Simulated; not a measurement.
**Optical response of a layer of Ga2SeS (model structure)**

A sheet has no bulk dielectric constant, so the results for Ga2SeS (model structure) are given per area. The cell was made here by substitution or stacking, whether or not such a phase is known.

Main program and level: unnamed code; DFT, PBE, plane-wave PAW, default files, scalar-relativistic, independent-particle optical response without local fields.

## (1) The starting structure

The cell holds 4 atoms: 1 Se, 2 Ga and 1 S. Its edges and angles: a = 3.669 Å, b = 3.669 Å, c = 33.025 Å, α = 90.0°, β = 90.0°, γ = 60.0°. The Se of the upper face replaced by S in a single layer of GaSe. Vacuum lies along c. The height across the vacuum is the one that the program set for its solve, not the one typed.

## (2) Relaxation

The structure was built or cut out here, so it is relaxed before any spectrum is computed.

This step: DFT, PBE, plane-wave PAW, default files, scalar-relativistic, relaxation.

input.yaml reads:

```yaml
crystal:
  lattice:
    - [3.66890897, 0.0, 0.0]
    - [1.83445449, 3.17736837, 0.0]
    - [0.0, 0.0, 20.74487116]
  atoms:
    - { symbol: Se, position: [0.66666667, 0.66666667, 0.38882735] }
    - { symbol: Ga, position: [0.0, 0.0, 0.44290587] }
    - { symbol: Ga, position: [0.0, 0.0, 0.5570461] }
    - { symbol: S, position: [0.66666667, 0.66666667, 0.61117265] }
  periodic: [true, true, false]
kpoints:
  mp_grid: { grid: [8, 8, 1] }
scf:
  occupations: { method: fermi_dirac, width: 0.05 }
hamiltonian:
  xc: pbe
  pseudopotentials: { kind: paw }
output:
  forces: true
  stress: true
relax:
  f_tol: 0.02
  max_steps: 50
  cell: {}
```

The run is started by

```console
$ dft run input.yaml --threads 4 --pin off --max-ram 8192MiB --backend cpu --events-out ev --progress --plain --runs-dir out
```

Numbers of over 12 decimals in the logs are rounded to 6 here.

The log of the run:

```text
Warning: crystal.periodic: the lattice vector that does not repeat stood 0.000° off the slab's normal, 20.745 Å along it as the deck builds it. The run solves the slab on a vector along the normal, 33.025 Å long, with every atom where it was (on the deck's vector they left 16.13 Å outside them, and the widest stretch free of ions among them is 2.37 Å). A fractional position that the run reports is one of the run's ce [...]
crystal.periodic: the lattice vector that does not repeat stood 0.000° off the slab's normal, 20.745 Å along it as the deck builds it. The run solves the slab on a vector along the normal, 33.025 Å long, with every atom where it was (on the deck's vector they left 16.13 Å outside them, and the widest stretch free of ions among them is 2.37 Å). A fractional position that the run reports is one of the run's cell, which [...]
Engine: dft, x86_64-unknown-linux-gnu
Pseudopotentials: kind: paw
Pseudopotential: Se, paw, valence charge 16, recommended cutoff 420 eV (normal), Se.paw
Pseudopotential: Ga, paw, valence charge 13, recommended cutoff 420 eV (normal), Ga.paw
Pseudopotential: S, paw, valence charge 6, recommended cutoff 420 eV (normal), S.paw
Functional definition: PBE
  parameter kappa = 0.804
  parameter beta = 0.066725
  exchange = pbe_x(kappa = kappa, mu = beta*pi^2/3)
  correlation = pbe_c(beta = beta)
Crystal: 4 atoms, lattice volume = 384.989 Å³
Basis set: ecut = 420 eV, 7491 PW (Γ), exchange–correlation on 50×50×450 points (8 copies of the dense FFT grid, shifted against one another)
Bands: 29, of which v1, the nominal top of the filled ones, is band 24 counted from 1 (23 counted from 0)
Symmetry: 6 space group operations
Space group: P3m1 (ITA 156), of the structure as read, at distance tolerance 7.3e-5 Å
k-points: 10 of 64 (time reversal used)
Non-local potential: Se, projectors of the file, l = 0: 2, l = 1: 2, l = 2: 3, l = 3: 1
Non-local potential: Ga, projectors of the file, l = 0: 2, l = 1: 2, l = 2: 3, l = 3: 1
Non-local potential: S, projectors of the file, l = 0: 2, l = 1: 2, l = 2: 2
PAW form: soft (Blöchl's): semilocal exchange-correlation on the pseudo side does not see the compensation charge
PAW one-centre angular grid: Se, 590 points (default); XC on 64 Gauss nodes
PAW one-centre angular grid: Ga, 590 points (default); XC on 64 Gauss nodes
PAW one-centre angular grid: S, 110 points (default); XC on 64 Gauss nodes
Initial density: superposition of atomic densities (neutral atoms: chi_scale 0, normalization atom), corrected by the library's trained network
Initial wavefunctions: pseudopotential atomic-orbital guess
Functional: x = pbe(κ = 0.804, μ = 0.219515), c = pbe(β = 0.066725)
SCF iter   1: F=—  HF=-13939.514937 eV  |F-HF|=—  |Δ(HF+E_count)|=         —  Δρ=9.59e-4  dr2=1.46e-2  ethr=1.77e-3  ⟨swp⟩=11.5  Hψ=1837  notcnv=0
preconditioner: auto → Resta (q_TF=auto, 1.928 Å⁻¹)  ε∞=1.7  [insulator: Δε(μ)=2.398 eV  Ē_g=14.342 eV  σ=0.050 eV  W_gap=1.00  n_scr=20 (ndim 8)  ℏωp=11.7 eV  f_vac=0.750  D(μ)=0.00/eV (n_scr^D=0)  ε∞_Penn≈1.7  vacuum switching on, ρ_ref=1.5e-2 e/Å³]
SCF iter   2: F=—  HF=-13939.517003 eV  |F-HF|=—  |Δ(HF+E_count)|=   2.07e-3  Δρ=8.67e-4  dr2=2.73e-2  ethr=3.04e-5  ⟨swp⟩=3.4  Hψ=655  notcnv=0  defer=7
SCF iter   3: F=—  HF=-13939.514023 eV  |F-HF|=—  |Δ(HF+E_count)|=   2.98e-3  Δρ=3.20e-4  dr2=1.26e-3  ethr=3.04e-5  ⟨swp⟩=2.4  Hψ=371  notcnv=0  defer=7
SCF iter   4: F=—  HF=-13939.514174 eV  |F-HF|=—  |Δ(HF+E_count)|=   1.50e-4  Δρ=1.13e-4  dr2=8.06e-5  ethr=2.63e-6  ⟨swp⟩=3.5  Hψ=493  notcnv=0  defer=7
SCF iter   5: F=—  HF=-13939.514171 eV  |F-HF|=—  |Δ(HF+E_count)|=   2.94e-6  Δρ=4.41e-5  dr2=1.55e-5  ethr=1.68e-7  ⟨swp⟩=2.9  Hψ=597  notcnv=0  defer=7
SCF iter   6: F=—  HF=-13939.514175 eV  |F-HF|=—  |Δ(HF+E_count)|=   4.01e-6  Δρ=1.40e-5  dr2=6.92e-7  ethr=3.22e-8  ⟨swp⟩=2.3  Hψ=361  notcnv=0  defer=7
SCF iter   7: F=—  HF=-13939.514176 eV  |F-HF|=—  |Δ(HF+E_count)|=   1.15e-6  Δρ=7.00e-6  dr2=1.15e-7  ethr=2.08e-10  ⟨swp⟩=7.0  Hψ=1495  notcnv=0
SCF iter   8: F=-13939.514176 eV  HF=-13939.514176 eV  |F-HF|=5.04e-8  |Δ(HF+E_count)|=   2.42e-7  Δρ=1.67e-6  dr2=8.16e-9  ethr=2.08e-10  ⟨swp⟩=5.0  Hψ=1161  notcnv=0
SCF 1 converged in 8 iterations: F = -13939.514176 eV  dr2 = 8.16e-9
  greatest PAW one-centre occupation: 1.000 electrons in one spin orbital (limit 2), on the Se atom at site 0 (counted from 0), in its partial waves of l = 2
relax step   1: F+E_penalty+E_count = -13939.51417633 eV  Δ(F+E_penalty+E_count) = +0.000e0 eV  max|allowed force component| = 1.213e0 eV/Å  Δτ_max = 0.0000 Å  P = +2.255 N/m  Ω = 384.989 Å³  fix = [c, alpha, beta]  reactions: c +0.000 N/m  (8 SCF iters, dr2 threshold 1.00e-7 eV, accepted)
Crystal: 4 atoms, lattice volume = 391.785 Å³
Basis set: ecut = 420 eV, 7683 PW (Γ), exchange–correlation on 50×50×450 points (8 copies of the dense FFT grid, shifted against one another)
Initial density: handed on by an earlier stage of this run
Initial wavefunctions: those handed on with the density
iter 1 solved again at ethr=2.65e-4 eV; its pass at ethr=3.10e-3 eV (dr2=1.27e-1 eV) is discarded
SCF iter   1: F=—  HF=-13939.649999 eV  |F-HF|=—  |Δ(HF+E_count)|=         —  Δρ=2.98e-3  dr2=1.29e-1  ethr=2.65e-4  ⟨swp⟩=2.2  Hψ=1801  notcnv=0
preconditioner: auto → Resta (q_TF=auto, 1.923 Å⁻¹)  ε∞=1.7  [insulator: Δε(μ)=2.199 eV  Ē_g=14.208 eV  σ=0.050 eV  W_gap=1.00  n_scr=20 (ndim 8)  ℏωp=11.6 eV  f_vac=0.747  D(μ)=0.00/eV (n_scr^D=0)  ε∞_Penn≈1.7  vacuum switching on, ρ_ref=1.5e-2 e/Å³]
SCF iter   2: F=—  HF=-13939.669187 eV  |F-HF|=—  |Δ(HF+E_count)|=   1.92e-2  Δρ=3.17e-3  dr2=3.24e-1  ethr=2.65e-4  ⟨swp⟩=5.5  Hψ=572  notcnv=0  defer=1  recentre
SCF iter   3: F=—  HF=-13939.635607 eV  |F-HF|=—  |Δ(HF+E_count)|=   3.36e-2  Δρ=1.83e-3  dr2=1.87e-2  ethr=2.65e-4  ⟨swp⟩=4.8  Hψ=531  notcnv=0  defer=7
SCF iter   4: F=—  HF=-13939.632642 eV  |F-HF|=—  |Δ(HF+E_count)|=   2.97e-3  Δρ=3.07e-4  dr2=2.76e-4  ethr=3.89e-5  ⟨swp⟩=3.4  Hψ=534  notcnv=0  defer=7
SCF iter   5: F=—  HF=-13939.632767 eV  |F-HF|=—  |Δ(HF+E_count)|=   1.25e-4  Δρ=1.24e-4  dr2=6.76e-5  ethr=5.74e-7  ⟨swp⟩=3.1  Hψ=616  notcnv=0  defer=7
SCF iter   6: F=—  HF=-13939.632759 eV  |F-HF|=—  |Δ(HF+E_count)|=   7.53e-6  Δρ=4.05e-5  dr2=1.35e-5  ethr=1.41e-7  ⟨swp⟩=3.3  Hψ=663  notcnv=0  defer=7
SCF iter   7: F=—  HF=-13939.632759 eV  |F-HF|=—  |Δ(HF+E_count)|=   7.46e-7  Δρ=1.47e-5  dr2=1.99e-6  ethr=2.81e-8  ⟨swp⟩=2.2  Hψ=517  notcnv=0  defer=7
SCF iter   8: F=-13939.632758 eV  HF=-13939.632758 eV  |F-HF|=9.27e-8  |Δ(HF+E_count)|=   2.93e-7  Δρ=5.42e-6  dr2=7.75e-8  ethr=8.33e-10  ⟨swp⟩=6.8  Hψ=1426  notcnv=0
SCF 2 converged in 8 iterations: F = -13939.632758 eV  dr2 = 7.75e-8
relax step   2: F+E_penalty+E_count = -13939.63275847 eV  Δ(F+E_penalty+E_count) = -1.186e-1 eV  max|allowed force component| = 2.143e-1 eV/Å  Δτ_max = 0.0967 Å  P = +0.545 N/m  Ω = 391.785 Å³  energy of the carried Pulay correction = -3.125e-4 eV  fix = [c, alpha, beta]  reactions: c +0.000 N/m  (8 SCF iters, dr2 threshold 4.00e-7 eV, accepted)
Crystal: 4 atoms, lattice volume = 395.072 Å³
Basis set: ecut = 420 eV, 7755 PW (Γ), exchange–correlation on 50×50×450 points (8 copies of the dense FFT grid, shifted against one another)
iter 1 solved again at ethr=1.41e-6 eV; its pass at ethr=3.10e-3 eV (dr2=6.76e-4 eV) is discarded
SCF iter   1: F=—  HF=-13939.637170 eV  |F-HF|=—  |Δ(HF+E_count)|=         —  Δρ=4.89e-4  dr2=5.92e-4  ethr=1.41e-6  ⟨swp⟩=3.3  Hψ=1921  notcnv=0
preconditioner: auto → Resta (q_TF=auto, 1.920 Å⁻¹)  ε∞=1.7  [insulator: Δε(μ)=2.047 eV  Ē_g=14.185 eV  σ=0.050 eV  W_gap=1.00  n_scr=20 (ndim 8)  ℏωp=11.5 eV  f_vac=0.748  D(μ)=0.00/eV (n_scr^D=0)  ε∞_Penn≈1.7  vacuum switching on, ρ_ref=1.5e-2 e/Å³]
SCF iter   2: F=—  HF=-13939.637127 eV  |F-HF|=—  |Δ(HF+E_count)|=   4.35e-5  Δρ=2.61e-4  dr2=4.86e-4  ethr=1.23e-6  ⟨swp⟩=2.0  Hψ=339  notcnv=0
SCF iter   3: F=—  HF=-13939.637157 eV  |F-HF|=—  |Δ(HF+E_count)|=   3.00e-5  Δρ=1.74e-4  dr2=7.03e-4  ethr=1.01e-6  ⟨swp⟩=2.0  Hψ=360  notcnv=0
SCF iter   4: F=—  HF=-13939.637084 eV  |F-HF|=—  |Δ(HF+E_count)|=   7.31e-5  Δρ=3.63e-5  dr2=4.36e-6  ethr=1.01e-6  ⟨swp⟩=2.2  Hψ=327  notcnv=0
SCF iter   5: F=—  HF=-13939.637062 eV  |F-HF|=—  |Δ(HF+E_count)|=   2.19e-5  Δρ=1.49e-5  dr2=1.36e-6  ethr=9.08e-9  ⟨swp⟩=3.0  Hψ=548  notcnv=0
SCF iter   6: F=-13939.637062 eV  HF=-13939.637062 eV  |F-HF|=7.16e-8  |Δ(HF+E_count)|=   2.62e-8  Δρ=6.47e-6  dr2=1.37e-7  ethr=8.33e-10  ⟨swp⟩=4.7  Hψ=1475  notcnv=0
SCF 3 converged in 6 iterations: F = -13939.637062 eV  dr2 = 1.37e-7
relax step   3: F+E_penalty+E_count = -13939.63706193 eV  Δ(F+E_penalty+E_count) = -4.303e-3 eV  max|allowed force component| = 4.899e-2 eV/Å  Δτ_max = 0.0127 Å  P = +0.230 N/m  Ω = 395.072 Å³  energy of the carried Pulay correction = -4.617e-4 eV  fix = [c, alpha, beta]  reactions: c +0.000 N/m  (6 SCF iters, dr2 threshold 4.00e-7 eV, accepted)
[...]
relax step   4: F+E_penalty+E_count = -13939.63744824 eV  Δ(F+E_penalty+E_count) = -3.863e-4 eV  max|allowed force component| = 5.126e-3 eV/Å  Δτ_max = 0.0064 Å  P = +0.026 N/m  Ω = 396.127 Å³  energy of the carried Pulay correction = -5.093e-4 eV  fix = [c, alpha, beta]  reactions: c +0.000 N/m  (6 SCF iters, dr2 threshold 1.50e-7 eV, accepted)
Initial wavefunctions: pseudopotential atomic-orbital guess (no wavefunctions were taken with the density)
iter 1 solved again at ethr=7.98e-7 eV; its pass at ethr=3.10e-3 eV (dr2=3.83e-4 eV) is discarded
SCF iter   1: F=—  HF=-13939.626191 eV  |F-HF|=—  |Δ(HF+E_count)|=         —  Δρ=2.58e-4  dr2=7.40e-6  ethr=7.98e-7  ⟨swp⟩=4.4  Hψ=2722  notcnv=0
preconditioner: auto → Resta (q_TF=auto, 1.919 Å⁻¹)  ε∞=1.7  [insulator: Δε(μ)=2.026 eV  Ē_g=14.163 eV  σ=0.050 eV  W_gap=1.00  n_scr=20 (ndim 8)  ℏωp=11.5 eV  f_vac=0.747  D(μ)=0.00/eV (n_scr^D=0)  ε∞_Penn≈1.7  vacuum switching on, ρ_ref=1.5e-2 e/Å³]
SCF iter   2: F=—  HF=-13939.633809 eV  |F-HF|=—  |Δ(HF+E_count)|=   7.62e-3  Δρ=1.30e-4  dr2=3.83e-6  ethr=1.54e-8  ⟨swp⟩=3.4  Hψ=652  notcnv=0
SCF iter   3: F=—  HF=-13939.636791 eV  |F-HF|=—  |Δ(HF+E_count)|=   2.98e-3  Δρ=5.72e-5  dr2=3.78e-6  ethr=7.98e-9  ⟨swp⟩=3.5  Hψ=530  notcnv=0
SCF iter   4: F=—  HF=-13939.637728 eV  |F-HF|=—  |Δ(HF+E_count)|=   9.37e-4  Δρ=1.94e-5  dr2=1.87e-6  ethr=7.88e-9  ⟨swp⟩=2.2  Hψ=359  notcnv=0
SCF iter   5: F=—  HF=-13939.637881 eV  |F-HF|=—  |Δ(HF+E_count)|=   1.52e-4  Δρ=7.57e-6  dr2=3.62e-8  ethr=3.89e-9  ⟨swp⟩=2.0  Hψ=333  notcnv=0
SCF iter   6: F=—  HF=-13939.637927 eV  |F-HF|=—  |Δ(HF+E_count)|=   4.67e-5  Δρ=2.03e-6  dr2=5.10e-9  ethr=7.53e-11  ⟨swp⟩=4.1  Hψ=718  notcnv=0
SCF iter   7: F=—  HF=-13939.637933 eV  |F-HF|=—  |Δ(HF+E_count)|=   5.58e-6  Δρ=5.70e-7  dr2=8.65e-10  ethr=1.06e-11  ⟨swp⟩=2.6  Hψ=514  notcnv=0
SCF iter   8: F=—  HF=-13939.637934 eV  |F-HF|=—  |Δ(HF+E_count)|=   9.27e-7  Δρ=1.31e-7  dr2=8.56e-11  ethr=1.80e-12  ⟨swp⟩=3.0  Hψ=565  notcnv=0
SCF iter   9: F=-13939.637934 eV  HF=-13939.637934 eV  |F-HF|=9.53e-9  |Δ(HF+E_count)|=   3.53e-9  Δρ=3.94e-8  dr2=7.07e-12  ethr=1.00e-12  ⟨swp⟩=8.5  Hψ=1731  notcnv=0
SCF 5 converged in 9 iterations: F = -13939.637934 eV  dr2 = 7.07e-12
relax step   5: F+E_penalty+E_count = -13939.63793390 eV  Δ(F+E_penalty+E_count) = -4.857e-4 eV  max|allowed force component| = 5.010e-3 eV/Å  Δτ_max = 0.0000 Å  P = +0.025 N/m  Ω = 396.127 Å³  fix = [c, alpha, beta]  reactions: c +0.000 N/m  stress off target by 2.46e-2 N/m on what of the cell is left free  SCF on the basis re-selected at this cell (its energy is not comparable with the rows above)  (9 SCF iters)
basis re-selected at this cell: Δ(F+E_penalty+E_count) = -4.857e-4 eV, ΔP = -0.002 N/m vs the last step (what re-selecting the basis moved, of the pressure what is left beyond the Pulay correction that the steps carried, after the strain that the cell walked since its last selection, with what the two solves' SCF thresholds leave and, on support functions, any second-order correction that the steps lacked; it is no m [...]
SCF converged after 9 iterations
Free energy (F): -13939.637934 eV
Harris-Foulkes:  -13939.637934 eV  (|F-HF|=9.53e-9)
Internal energy: -13939.637934 eV  (E = F + TS)
E sigma→0 (E₀):  -13939.637934 eV
Fermi energy:    -4.948815 eV
--- Per-component energies (eV) ---
  E_band       = -1128.160206
  E_kinetic    = 454.362400
  E_local      = -113571.870564  (includes V_loc(G=0)·N_el)
  E_nonlocal   = 282.664047
  E_hartree    = 56307.887138
  E_xc         = -338.169746
  E_vxc        = -299.720557  (∫ρ·V_xc dr)
  E_paw        = -6489.779169  (= ΣΔE_a)
  E_vpaw       = -609.368746  (= ΣTr[D̂ρ^β])
  E_aug_tail   = -0.000793  (compensation charges beyond the density's cutoff)
  E_ewald      = 49415.268752
  E_smearing   = -0.000000  (= −TS)
  E_closure    = -0.000000  (closes the sum)
  Σ components = -13939.637934   (vs F -13939.637934, Δ=0.00e0)
--- Forces (eV/Å), atoms counted from 1 ---
  atom   1  Se    -0.00000000     0.00000000     0.00173441
  atom   2  Ga     0.00000000     0.00000000     0.00501027
  atom   3  Ga    -0.00000000     0.00000000    -0.00288737
  atom   4  S     -0.00000000    -0.00000000    -0.00385700
  max |Σ_I F_I| component: 3.10e-7 eV/Å
--- 2D stress c σ (N/m, compression-positive) ---
        0.024640      -0.000000      -0.000000
       -0.000000       0.024640      -0.000000
       -0.000000      -0.000000       0.000000
  P = ½ c Tr σ = 0.0246 N/m
--- Relaxed structure (4 steps of the walk, 4 accepted, 1 SCFs on fresh bases) ---
  F+E_penalty+E_count = -13939.63793390 eV   max|allowed force component| = 5.010e-3 eV/Å   (the final SCF, on the basis selected at the relaxed cell)
  cell:  # Å, volume = 396.1269 Å³
    - [3.721604, -2.928212381713117e-9, 0]
    - [1.860802, 3.223003, 0]
    - [0, 0, 33.025049]
  atoms:
    - { symbol: Se, position: [0.666667, 0.666667, 0.241240] }
    - { symbol: Ga, position: [3.700743401643804e-17, -9.251858607474689e-18, 0.277967] }
    - { symbol: Ga, position: [3.700743401480776e-17, -9.251858607474689e-18, 0.352774] }
    - { symbol: S, position: [0.666667, 0.666667, 0.384300] }
```

Wall time 4.6 s (4 threads of AMD EPYC 9R45, shared host); peak memory 0.75 GiB.

With the open boundary the program solves in a cell lengthened to 33.0 Å along the normal; volumes below are of that cell.

The steps of the relaxation:

```tsv
step	energy less that of the first step (eV)	largest force component (eV/Å)	volume (Å³)
1	0.0000	1.2127	384.99
2	-0.1186	0.2143	391.78
3	-0.1229	0.0490	395.07
4	-0.1233	0.0051	396.13
5*	-0.1238	0.0050	396.13
```

Relaxation steps marked * repeat the geometry before them on a plane-wave basis chosen anew for their cell, so energy and pressure can jump there.

Forces are held to the 6 operations that the run works with; a distortion that breaks them can't arise in this run.

```tsv
cell as run	before	after	change
a (Å)	3.669	3.722	+1.4 %
b (Å)	3.669	3.722	+1.4 %
```

The atoms that moved most (Å, along periodic axes as changes of fractional coordinates times the final cell, across vacuum about the mean position):

```tsv
atom	dx	dy	dz	length
Se1	0.000	0.000	-0.099	0.099
Ga3	0.000	0.000	0.095	0.095
S4	0.000	0.000	0.013	0.013
Ga2	0.000	0.000	-0.008	0.008
```

The relaxed structure:

```cif
data_structure
_symmetry_space_group_name_H-M 'P 1'
_symmetry_Int_Tables_number 1
_cell_length_a 3.7216
_cell_length_b 3.7216
_cell_length_c 33.0250
_cell_angle_alpha 90.000
_cell_angle_beta 90.000
_cell_angle_gamma 60.000
_cell_volume 396.13
loop_
_atom_site_label
_atom_site_type_symbol
_atom_site_fract_x
_atom_site_fract_y
_atom_site_fract_z
_atom_site_occupancy
Se1 Se 0.66667 0.66667 0.24124 1
Ga2 Ga 0.00000 0.00000 0.27797 1
Ga3 Ga 0.00000 0.00000 0.35277 1
S4 S 0.66667 0.66667 0.38430 1
```

The relaxation ends with a largest force component of 0.0050 eV/Å.

[end of part 1 of 2]

[Logs are printed without paths, hosts, clocks, repeated set-up lines and the standing remarks that a program may print on its own settings, such as how far it seeks lower states.]

[Hosts, paths, dates, database ids (printed as entryN), source tags and the programs' standing remarks are cut or masked in the printed files.]
